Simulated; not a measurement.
# BP (F-43m): S_P, q = 0

Wanted: the geometry of S_P at charge 0 in BP (F-43m), and the states that it brings. We take a cell of 54 host atoms with 1 P taken out and 1 S put in.

Calculated with an electronic-structure code; plane-wave PAW DFT, r2SCAN; relaxation and single points of a defect supercell.

### Step 1. The starting structure

The cell holds 54 atoms: 27 B, 26 P and 1 S. Its edges and angles: a = 9.623 Å, b = 9.623 Å, c = 9.623 Å, α = 60.0°, β = 60.0°, γ = 60.0°. It derives from BP (space group F-43m). Nearest the centre at fractional (0.250, 0.583, 0.583): S10 at 0.00 Å, B35 at 1.96 Å, B29 at 1.96 Å, B17 at 1.96 Å, B33 at 1.96 Å, P28 at 3.21 Å, P14 at 3.21 Å, P6 at 3.21 Å.

Coordinates:

```xyz
54
Lattice="0.0000 6.8046 6.8046 6.8046 0.0000 6.8046 6.8046 6.8046 0.0000" Properties=species:S:1:pos:R:3 pbc="T T T"
B     0.0000    0.0000    0.0000
P     3.4023    3.4023    3.4023
B     2.2682    2.2682    0.0000
P     5.6705    5.6705    3.4023
B     4.5364    4.5364    0.0000
P     7.9386    7.9386    3.4023
B     2.2682    0.0000    2.2682
P     5.6705    3.4023    5.6705
B     4.5364    2.2682    2.2682
S     7.9386    5.6705    5.6705
B     6.8046    4.5364    2.2682
P    10.2068    7.9386    5.6705
B     4.5364    0.0000    4.5364
P     7.9386    3.4023    7.9386
B     6.8046    2.2682    4.5364
P    10.2068    5.6705    7.9386
B     9.0727    4.5364    4.5364
P    12.4750    7.9386    7.9386
B     0.0000    2.2682    2.2682
P     3.4023    5.6705    5.6705
B     2.2682    4.5364    2.2682
P     5.6705    7.9386    5.6705
B     4.5364    6.8046    2.2682
P     7.9386   10.2068    5.6705
B     2.2682    2.2682    4.5364
P     5.6705    5.6705    7.9386
B     4.5364    4.5364    4.5364
P     7.9386    7.9386    7.9386
B     6.8046    6.8046    4.5364
P    10.2068   10.2068    7.9386
B     4.5364    2.2682    6.8046
P     7.9386    5.6705   10.2068
B     6.8046    4.5364    6.8046
P    10.2068    7.9386   10.2068
B     9.0727    6.8046    6.8046
P    12.4750   10.2068   10.2068
B     0.0000    4.5364    4.5364
P     3.4023    7.9386    7.9386
B     2.2682    6.8046    4.5364
P     5.6705   10.2068    7.9386
B     4.5364    9.0727    4.5364
P     7.9386   12.4750    7.9386
B     2.2682    4.5364    6.8046
P     5.6705    7.9386   10.2068
B     4.5364    6.8046    6.8046
P     7.9386   10.2068   10.2068
B     6.8046    9.0727    6.8046
P    10.2068   12.4750   10.2068
B     4.5364    4.5364    9.0727
P     7.9386    7.9386   12.4750
B     6.8046    6.8046    9.0727
P    10.2068   10.2068   12.4750
B     9.0727    9.0727    9.0727
P    12.4750   12.4750   12.4750
```

Screening for the image-charge correction: ε∞ = 9.31, ε0 = 9.42, computed on the host (DFPT, PBEsol, on the r2SCAN cell), and a cell off the functional's own equilibrium shifts the ionic part.

The cell's shortest repeat is 9.6 Å.

The run is spin-polarised, with the moment locked to 1 μB.

### Step 2. Geometry, r2SCAN

Each atom starts 0.05 Å or so off its site in a random direction: a symmetric start keeps its symmetry, and would miss off-centre moves and Jahn–Teller distortions. Forces are taken on a 2×2×2 shifted mesh. The electron count is odd, so at least one spin is unpaired; this run locks the moment at 1 μB.

The input, q0_M1.relax/input.yaml:

```yaml
crystal:
  lattice:
    - [0.0, 2.26818541, 2.26818541]
    - [2.26818541, 0.0, 2.26818541]
    - [2.26818541, 2.26818541, 0.0]
  atoms:
    - { symbol: B, position: [0.0, 0.0, 0.0] }
    - { symbol: P, position: [0.75, 0.75, 0.75] }
  supercell: [3, 3, 3]
  defects: [{ substitution: { at: 9, symbol: S } }]
basis:
  ecutwfc: 500
  xc_grid: 2
hamiltonian:
  xc: r2scan
  pseudopotentials: { kind: paw, paw: { folder: soft_1 } }
kpoints:
  mp_grid: { grid: [2, 2, 2], shift: [0.5, 0.5, 0.5] }
magnetization:
  spin_polarized: true
  initial_magnetization: 1
  spin_locking: { lock_magnetization: hard }
scf:
  occupations: { method: fixed }
  max_iter: 100
output:
  forces: true
  charged_corrections: { epsilon: 9.31, static_epsilon: 9.42 }
relax:
  f_tol: 0.02
  max_steps: 80
  random_displacement: { amplitude: 0.05, seed: 7744 }
checkpoint:
  write: "../q0_M1.relax.run"
  compress: false
  write_wavefunctions: true
  write_every: 100000
```

The run is started by

```bash
> dft run input.yaml --threads 4 --pin off --max-ram 7536MiB --backend cpu --events-out ev --progress --plain --runs-dir out
```

Numbers of over 12 decimals in the logs are rounded to 6 here.

What it wrote:

```text
[... repeated set-up lines and file paths are left out, and long positions are rounded to six places ...]
Warning: This run holds its total moment fixed (magnetization.spin_locking.lock_magnetization: hard) and mixes its density by anderson or broyden (scf.mixing.algorithm, typed or taken by auto). [...]
Engine: dft, aarch64-unknown-linux-gnu
Pseudopotentials: kind: paw
Pseudopotential: B, paw, valence charge 3, recommended cutoff 500 eV (meta_gga), soft_1/B.paw
Pseudopotential: P, paw, valence charge 5, recommended cutoff 500 eV (meta_gga), soft_1/P.paw
Pseudopotential: S, paw, valence charge 6, recommended cutoff 500 eV (meta_gga), soft_1/S.paw
Functional definition: r2SCAN
  parameter k0 = 0.174
  parameter k1 = 0.065
  parameter a1 = 4.9479
  exchange = r2scan_x(k0 = k0, k1 = k1, a1 = a1)
  correlation = r2scan_c
Crystal: 54 atoms, lattice volume = 630.129 Å³
Basis set: ecut = 500 eV, 16049 PW (Γ), exchange–correlation on 144×144×144 points (8 copies of the dense FFT grid, shifted against one another)
Bands: 163, of which v1, the nominal top of the filled ones, is band 109 counted from 1 (108 counted from 0)
Symmetry: 1 space group operations
k-points: 4 of 8 (time reversal used)
Non-local potential: B, projectors of the file, l = 0: 2, l = 1: 2, l = 2: 1
Non-local potential: P, projectors of the file, l = 0: 2, l = 1: 2, l = 2: 1
Non-local potential: S, projectors of the file, l = 0: 2, l = 1: 2, l = 2: 1
PAW form: soft (Blöchl's): semilocal exchange-correlation on the pseudo side does not see the compensation charge
PAW frozen core: B, regenerated for the run's functional (the file was generated under x = pbe(κ = 0.804, μ = 0.219515), c = pbe(β = 0.066725))
PAW frozen core: P, regenerated for the run's functional (the file was generated under x = pbe(κ = 0.804, μ = 0.219515), c = pbe(β = 0.066725))
PAW frozen core: S, regenerated for the run's functional (the file was generated under x = pbe(κ = 0.804, μ = 0.219515), c = pbe(β = 0.066725))
PAW one-centre angular grid: B, 302 points (default); XC on 223 of its mesh's 2233 points in the sphere
PAW one-centre angular grid: P, 302 points (default); XC on 160 Gauss nodes
PAW one-centre angular grid: S, 302 points (default); XC on 160 Gauss nodes
Initial density: superposition of atomic densities (chi_scale 0.1, normalization cell, long waves kept (reshape's long-wave potential 0.16 eV rms))
Starting moments: Σ|m| = 1 μB on 54 of 54 sites
Initial wavefunctions: pseudopotential atomic-orbital guess
Functional: x = r2scan, c = r2scan; τ floored in thin density (d = 2e-4 eV/Å³)
SCF iter   1: F=—  HF=-24905.217368 eV  |F-HF|=—  |Δ(HF+E_count)|=         —  Δρ=4.32e-2 (↑4.27e-2 ↓4.32e-2)  dr2=5.55e1  dr2_τ=1.42e0  dr2_m=1.71e-3  M=1.000 μB ∫|m|=1.000 μB  β_m=1.20  ethr=3.10e-3  ⟨swp⟩=5.8  Hψ=4664  notcnv=0  defer=398
preconditioner: auto → Resta (q_TF=auto, 2.284 Å⁻¹)  ε∞=4.5  [insulator: Δε(μ)=0.054 eV  Ē_g=11.714 eV  n_scr=136 (ndim 8)  ℏωp=21.8 eV  f_vac=0.000  ε∞_Penn≈4.5]
spin=Collinear: Resta preconditioning applied to the charge; magnetization (m = ρ↑ − ρ↓) channel mixes plain (no charge-response kernel on spin).
SCF iter   2: F=—  HF=-24897.561242 eV  |F-HF|=—  |Δ(HF+E_count)|=    7.66e0  Δρ=2.96e-2 (↑2.95e-2 ↓2.96e-2)  dr2=2.43e1  dr2_τ=4.84e-2  dr2_m=1.23e-4  M=1.000 μB ∫|m|=1.004 μB  β_m=1.20  ethr=3.10e-3  ⟨swp⟩=3.0  Hψ=2181  notcnv=0  defer=407  κ⁻¹=1.0e0(r=1)
SCF iter   3: F=—  HF=-24893.725266 eV  |F-HF|=—  |Δ(HF+E_count)|=    3.84e0  Δρ=1.07e-2 (↑1.07e-2 ↓1.06e-2)  dr2=2.65e0  dr2_τ=1.05e-2  dr2_m=2.89e-4  M=1.000 μB ∫|m|=1.018 μB  β_m=1.20  ethr=3.10e-3  ⟨swp⟩=5.4  Hψ=1993  notcnv=0  defer=408  κ⁻¹=5.6e-2(r=2)
SCF iter   4: F=—  HF=-24893.635045 eV  |F-HF|=—  |Δ(HF+E_count)|=   9.02e-2  Δρ=5.54e-3 (↑5.53e-3 ↓5.54e-3)  dr2=8.48e-1  dr2_τ=2.53e-3  dr2_m=2.77e-5  M=1.000 μB ∫|m|=1.018 μB  β_m=1.20  ethr=1.22e-3  ⟨swp⟩=3.0  Hψ=1957  notcnv=0  defer=418  κ⁻¹=5.9e-3(r=3)
SCF iter   5: F=—  HF=-24893.604055 eV  |F-HF|=—  |Δ(HF+E_count)|=   3.10e-2  Δρ=1.39e-3 (↑1.39e-3 ↓1.34e-3)  dr2=8.57e-2  dr2_τ=1.24e-3  dr2_m=3.68e-4  M=1.000 μB ∫|m|=1.021 μB  β_m=1.20  ethr=3.91e-4  ⟨swp⟩=4.0  Hψ=1850  notcnv=0  defer=420  κ⁻¹=3.5e-4(r=4)
SCF iter   6: F=—  HF=-24893.588817 eV  |F-HF|=—  |Δ(HF+E_count)|=   1.52e-2  Δρ=8.32e-4 (↑8.32e-4 ↓8.26e-4)  dr2=1.74e-2  dr2_τ=3.21e-4  dr2_m=3.59e-5  M=1.000 μB ∫|m|=1.019 μB  β_m=1.20  ethr=3.95e-5  ⟨swp⟩=3.8  Hψ=1597  notcnv=0  defer=420  κ⁻¹=6.7e-5(r=5)
SCF iter   7: F=—  HF=-24893.591905 eV  |F-HF|=—  |Δ(HF+E_count)|=   3.09e-3  Δρ=3.03e-4 (↑2.96e-4 ↓3.03e-4)  dr2=1.30e-3  dr2_τ=3.31e-5  dr2_m=1.32e-5  M=1.000 μB ∫|m|=1.018 μB  β_m=1.20  ethr=8.00e-6  ⟨swp⟩=4.0  Hψ=1850  notcnv=0  defer=420  κ⁻¹=1.3e-5(r=6)
SCF iter   8: F=—  HF=-24893.592322 eV  |F-HF|=—  |Δ(HF+E_count)|=   4.17e-4  Δρ=2.09e-4 (↑2.09e-4 ↓2.04e-4)  dr2=9.15e-4  dr2_τ=9.53e-6  dr2_m=4.32e-6  M=1.000 μB ∫|m|=1.018 μB  β_m=1.20  ethr=6.00e-7  ⟨swp⟩=2.5  Hψ=2050  notcnv=0  defer=420  κ⁻¹=5.7e-6(r=7)
SCF iter   9: F=—  HF=-24893.592568 eV  |F-HF|=—  |Δ(HF+E_count)|=   2.46e-4  Δρ=3.24e-5 (↑3.10e-5 ↓3.24e-5)  dr2=1.44e-5  dr2_τ=2.64e-7  dr2_m=8.61e-7  M=1.000 μB ∫|m|=1.018 μB  β_m=1.20  ethr=4.22e-7  ⟨swp⟩=2.0  Hψ=1798  notcnv=0  defer=420  κ⁻¹=5.4e-7(r=8)
SCF iter  10: F=—  HF=-24893.592576 eV  |F-HF|=—  |Δ(HF+E_count)|=   8.19e-6  Δρ=1.31e-5 (↑1.31e-5 ↓1.21e-5)  dr2=3.13e-6  dr2_τ=1.85e-7  dr2_m=9.31e-8  M=1.000 μB ∫|m|=1.018 μB  β_m=1.20  ethr=4.61e-9  ⟨swp⟩=4.9  Hψ=3746  notcnv=0  κ⁻¹=1.1e-7(r=8)
SCF iter  11: F=-24893.592573 eV  HF=-24893.592574 eV  |F-HF|=1.03e-6  |Δ(HF+E_count)|=   2.34e-6  Δρ=6.30e-6 (↑5.60e-6 ↓6.30e-6)  dr2=9.57e-7  dr2_τ=4.50e-8  dr2_m=1.37e-8  M=1.000 μB ∫|m|=1.018 μB  ethr=1.44e-9  ⟨swp⟩=4.0  Hψ=3405  notcnv=0
SCF 1 converged in 11 iterations: F = -24893.592573 eV  dr2 = 9.57e-7
  greatest PAW one-centre occupation: 0.846 electrons in one spin orbital (limit 2), on the S atom at site 9 (counted from 0), in its partial waves of l = 0
relax step   1: F+E_penalty+E_count = -24893.59257283 eV  Δ(F+E_penalty+E_count) = +0.000e0 eV  max|allowed force component| = 1.604e0 eV/Å  Δτ_max = 0.0000 Å  (11 SCF iters, dr2 threshold 1.00e-5 eV, accepted)
[... the SCF cycles and remarks between the steps are left out from here to the last step ...]
relax step   2: F+E_penalty+E_count = -24894.86829207 eV  Δ(F+E_penalty+E_count) = -1.276e0 eV  max|allowed force component| = 9.170e-1 eV/Å  Δτ_max = 0.0656 Å  (6 SCF iters, dr2 threshold 1.00e-4 eV, accepted)
relax step   3: F+E_penalty+E_count = -24895.23249622 eV  Δ(F+E_penalty+E_count) = -3.642e-1 eV  max|allowed force component| = 1.492e-1 eV/Å  Δτ_max = 0.0629 Å  (8 SCF iters, dr2 threshold 5.26e-5 eV, accepted)
relax step   4: F+E_penalty+E_count = -24895.23362247 eV  Δ(F+E_penalty+E_count) = -1.126e-3 eV  max|allowed force component| = 1.290e-1 eV/Å  Δτ_max = 0.0203 Å  (8 SCF iters, dr2 threshold 1.39e-6 eV, accepted)
relax step   5: F+E_penalty+E_count = -24895.23713979 eV  Δ(F+E_penalty+E_count) = -3.517e-3 eV  max|allowed force component| = 2.028e-2 eV/Å  Δτ_max = 0.0142 Å  (8 SCF iters, dr2 threshold 1.04e-6 eV, accepted)
SCF iter   1: F=—  HF=-24895.237477 eV  |F-HF|=—  |Δ(HF+E_count)|=         —  Δρ=5.98e-5 (↑5.90e-5 ↓5.98e-5)  dr2=8.63e-5  dr2_τ=1.13e-5  dr2_m=3.43e-7  M=1.000 μB ∫|m|=1.019 μB  β_m=1.20  ethr=5.30e-7  ⟨swp⟩=4.9  Hψ=2599  notcnv=0  defer=419
SCF iter   2: F=—  HF=-24895.237296 eV  |F-HF|=—  |Δ(HF+E_count)|=   1.81e-4  Δρ=4.31e-5 (↑4.31e-5 ↓4.27e-5)  dr2=4.08e-5  dr2_τ=7.03e-8  dr2_m=1.59e-8  M=1.000 μB ∫|m|=1.019 μB  β_m=1.20  ethr=3.98e-8  ⟨swp⟩=2.0  Hψ=2235  notcnv=0  defer=400  κ⁻¹=1.0e0(r=1)
SCF iter   3: F=—  HF=-24895.237292 eV  |F-HF|=—  |Δ(HF+E_count)|=   4.31e-6  Δρ=1.99e-5 (↑1.97e-5 ↓1.99e-5)  dr2=7.20e-6  dr2_τ=1.74e-8  dr2_m=6.40e-9  M=1.000 μB ∫|m|=1.019 μB  β_m=1.20  ethr=1.88e-8  ⟨swp⟩=2.1  Hψ=1473  notcnv=0  defer=400  κ⁻¹=2.0e-1(r=2)
SCF iter   4: F=—  HF=-24895.237292 eV  |F-HF|=—  |Δ(HF+E_count)|=   2.60e-9  Δρ=7.35e-6 (↑7.23e-6 ↓7.35e-6)  dr2=1.35e-6  dr2_τ=2.63e-9  dr2_m=1.67e-9  M=1.000 μB ∫|m|=1.019 μB  β_m=1.20  ethr=3.32e-9  ⟨swp⟩=2.0  Hψ=1662  notcnv=0  defer=401  κ⁻¹=7.5e-3(r=3)
SCF iter   5: F=—  HF=-24895.237292 eV  |F-HF|=—  |Δ(HF+E_count)|=   1.12e-7  Δρ=2.22e-6 (↑2.22e-6 ↓1.99e-6)  dr2=8.81e-8  dr2_τ=3.80e-10  dr2_m=2.91e-9  M=1.000 μB ∫|m|=1.019 μB  β_m=1.20  ethr=4.61e-11  ⟨swp⟩=3.4  Hψ=4758  notcnv=0  κ⁻¹=7.3e-4(r=4)
SCF iter   6: F=-24895.237292 eV  HF=-24895.237292 eV  |F-HF|=5.09e-11  |Δ(HF+E_count)|=   3.19e-8  Δρ=1.15e-6 (↑1.11e-6 ↓1.15e-6)  dr2=3.15e-8  dr2_τ=1.32e-10  dr2_m=1.74e-10  M=1.000 μB ∫|m|=1.019 μB  ethr=4.06e-11  ⟨swp⟩=4.0  Hψ=3462  notcnv=0
SCF 6 converged in 6 iterations: F = -24895.237292 eV  dr2 = 3.15e-8
relax step   6: F+E_penalty+E_count = -24895.23729182 eV  Δ(F+E_penalty+E_count) = -1.520e-4 eV  max|allowed force component| = 5.928e-3 eV/Å  Δτ_max = 0.0022 Å  (6 SCF iters, accepted)
NSCF: frozen V_eff on 4 k-points
the band table was solved once a step of the walk had ended and its energy, with any forces and stress, was formed, with the checks that follow a solve (8012 applications of the Hamiltonian). They found nothing against the state; [...]
iter 1 solved again at ethr=1.45e-11 eV; its pass at ethr=3.10e-3 eV (dr2=3.14e-8 eV) is discarded
SCF iter   1: F=—  HF=-24895.237292 eV  |F-HF|=—  |Δ(HF+E_count)|=         —  Δρ=1.15e-6 (↑1.11e-6 ↓1.15e-6)  dr2=3.15e-8  dr2_τ=1.32e-10  dr2_m=1.75e-10  M=1.000 μB ∫|m|=1.019 μB  β_m=1.20  ethr=1.45e-11  ⟨swp⟩=1.0  Hψ=3640  notcnv=0
SCF iter   2: F=-24895.237292 eV  HF=-24895.237292 eV  |F-HF|=1.79e-9  |Δ(HF+E_count)|=   1.94e-9  Δρ=8.39e-7 (↑8.35e-7 ↓8.39e-7)  dr2=1.70e-8  dr2_τ=6.28e-11  dr2_m=7.70e-12  M=1.000 μB ∫|m|=1.019 μB  ethr=1.45e-11  ⟨swp⟩=2.5  Hψ=2640  notcnv=0
SCF 7 converged in 2 iterations: F = -24895.237292 eV  dr2 = 1.70e-8
NSCF: frozen V_eff on 4 k-points
the band table was solved once a step of the walk had ended and its energy, with any forces and stress, was formed, with the checks that follow a solve (4929 applications of the Hamiltonian). They found nothing against the state; [...]
SCF converged after 2 iterations
Stability not checked: this state was not tested for a lower state beside it, because the mixer in use, unlike msr1, does not test its closes by its own steps (another_mixer; see scf.mixing.algorithm and scf.lower_state_search)
Magnetization: 1.0000 μB (109.0000 up, 108.0000 down)
Absolute magnetization: 1.0205 μB (∫|ρ↑−ρ↓|, with the PAW one-centre terms)
Spin contamination: 0.0005 ħ² per cell (⟨S²⟩ above its minimum at these occupations)
Per-site moments (μB) at R_I (Å): [(0.00408402, 0.809143), (0.0037282, 0.809224), (0.00575199, 0.808373), [... 51 left out ...]
Free energy (F): -24895.237292 eV
Harris-Foulkes:  -24895.237292 eV  (|F-HF|=1.79e-9)
Internal energy: -24895.237292 eV  (E = F + TS)
E sigma→0 (E₀):  -24895.237292 eV
Fermi energy:    10.844788 (↑ 10.844788, ↓ 8.955025) eV
--- Per-component energies (eV) ---
  E_band       = 507.277416
  E_kinetic    = 3292.489395
  E_local      = -1678.245615  (includes V_loc(G=0)·N_el)
  E_nonlocal   = 1052.268966
  E_hartree    = 474.927633
  E_xc         = -2755.655560
  E_vxc        = -2965.624901  (∫ρ·V_xc dr)
  E_paw        = -17482.611111  (= ΣΔE_a)
  E_vpaw       = -278.329161  (= ΣTr[D̂ρ^β])
  E_aug_tail   = 0.000008  (compensation charges beyond the density's cutoff)
  E_vtau       = 134.863357  (kinetic-family band-sum trace: ∫τ·v_τ [+ j·A + Jᵃ·Aᵃ] dr)
  E_ewald      = -7795.441404
  E_core_change = -2.969605  (= ΣΔE_core)
  E_smearing   = -0.000000  (= −TS)
  E_closure    = 0.000000  (closes the sum)
  Σ components = -24895.237292   (vs F -24895.237292, Δ=0.00e0)
--- Forces (eV/Å), atoms counted from 1 ---
  atom   1  B      0.00164131    -0.00086870    -0.00070666
  atom   2  P     -0.00005905     0.00320317     0.00129095
  [... 5 atoms left out ...]
  atom   8  P      0.00235850     0.00293277    -0.00382650
  [... 1 atom left out ...]
  atom  10  S     -0.00275923    -0.00590364    -0.00292793
  [... 3 atoms left out ...]
  atom  14  P     -0.00026712     0.00069050    -0.00205134
  [... 1 atom left out ...]
  atom  16  P      0.00017177    -0.00171157     0.00085273
  atom  17  B      0.00179631     0.00282640    -0.00167286
  [... 4 atoms left out ...]
  atom  22  P      0.00202336    -0.00414699    -0.00134901
  [... 3 atoms left out ...]
  atom  26  P      0.00253454    -0.00123630    -0.00379516
  [... 2 atoms left out ...]
  atom  29  B      0.00461935     0.00312056     0.00461597
  [... 3 atoms left out ...]
  atom  33  B     -0.00185171     0.00256811     0.00252490
  [... 1 atom left out ...]
  atom  35  B     -0.00468403     0.00176447    -0.00449980
  [... 19 atoms left out ...]
  max |Σ_I F_I| component: 1.06e-3 eV/Å
--- Band table (eV; the first three rows and the last of 8) ---
  k-point 0 ↑: bands = ["-7.8116", "-6.6076", "-5.7773", "-5.2495", [... 155 left out ...] "15.5375", "15.6751", "15.6752", "16.5740"]
  k-point 1 ↑: bands = ["-7.7714", "-6.4391", "-6.0938", "-5.7478", [... 155 left out ...] "15.6350", "15.6361", "15.7009", "15.7958"]
  [... further k-points left out ...]
--- Relaxed structure (6 steps of the walk, 6 accepted, 0 SCFs on fresh bases) ---
  F+E_penalty+E_count = -24895.23729182 eV   max|allowed force component| = 5.928e-3 eV/Å
  atoms:
    - { symbol: B, position: [2.5764984621514156e-5, 0.000157, -1.7798798014733526e-5] }
    - { symbol: P, position: [0.249995, 0.250007, 0.249816] }
    [... 5 atoms left out ...]
    - { symbol: P, position: [0.249351, 0.582574, 0.250078] }
    [... 1 atom left out ...]
    - { symbol: S, position: [0.250013, 0.583178, 0.583049] }
    [... 3 atoms left out ...]
    - { symbol: P, position: [0.249424, 0.917867, 0.250043] }
    [... 1 atom left out ...]
    - { symbol: P, position: [0.249079, 0.917961, 0.582122] }
    - { symbol: B, position: [-0.004524, 0.668789, 0.668578] }
    [... 4 atoms left out ...]
    - { symbol: P, position: [0.584672, 0.250182, 0.582475] }
    [... 3 atoms left out ...]
    - { symbol: P, position: [0.584657, 0.582647, 0.250029] }
    [... 2 atoms left out ...]
    - { symbol: B, position: [0.335576, 0.328607, 0.668613] }
    [... 3 atoms left out ...]
    - { symbol: B, position: [0.335539, 0.668784, 0.328523] }
    [... 1 atom left out ...]
    - { symbol: B, position: [0.334573, 0.667825, 0.667609] }
    [... 19 atoms left out ...]
```

The job ended after 7.1 min (4 threads of Arm Neoverse V1, shared host; peak memory 3.5 GiB).

Relaxation path:

| step | energy less that of the first step (eV) | largest force component (eV/Å) |
| --- | --- | --- |
| 1 | 0.0000 | 1.6041 |
| 2 | -1.2757 | 0.9170 |
| 3 | -1.6399 | 0.1492 |
| 4 | -1.6410 | 0.1290 |
| 5 | -1.6446 | 0.0203 |
| 6 | -1.6447 | 0.0059 |

The atoms that moved most (Å, from the sites as typed, ahead of the random displacement):

| atom | dx | dy | dz | length |
| --- | --- | --- | --- | --- |
| B29 | -0.018 | 0.028 | -0.018 | 0.038 |
| B17 | 0.028 | -0.018 | -0.018 | 0.038 |
| B33 | -0.018 | -0.018 | 0.028 | 0.038 |
| B35 | 0.015 | 0.015 | 0.015 | 0.026 |
| P16 | 0.001 | -0.015 | 0.001 | 0.015 |
| P28 | -0.015 | 0.001 | 0.001 | 0.015 |
| P12 | 0.001 | 0.001 | -0.015 | 0.015 |
| P4 | -0.004 | -0.011 | -0.004 | 0.012 |

The largest force component ends at 0.0059 eV/Å, within the tolerance of 0.02 eV/Å. The energy fell by 1.64 eV, counted from the randomly displaced start.

Neighbours of S10 at the end:

| atom | distance (Å) |
| --- | --- |
| B35 | 1.994 |
| B33 | 2.000 |
| B17 | 2.000 |
| B29 | 2.000 |
| P4 | 3.210 |
| P8 | 3.210 |
| P46 | 3.210 |
| P6 | 3.212 |
| P22 | 3.212 |
| P48 | 3.213 |
| P26 | 3.213 |
| P12 | 3.213 |
| P28 | 3.213 |
| P14 | 3.213 |
| P52 | 3.213 |
| P16 | 3.213 |

(Continued in part 2 of 2.)

[Logs are printed without paths, hosts, clocks, repeated set-up lines and the standing remarks that a program may print on its own settings, such as how far it seeks lower states.]

[Hosts, paths, dates, database ids (printed as entryN), source tags and the programs' standing remarks are cut or masked in the printed files.]

[A defect's name tells the site on which it was built; relaxed atoms can leave that site.]

[For some hosts the program warned that the k-mesh of the response run may be too coarse for force constants and the static dielectric constant; such warnings are not shown here.]
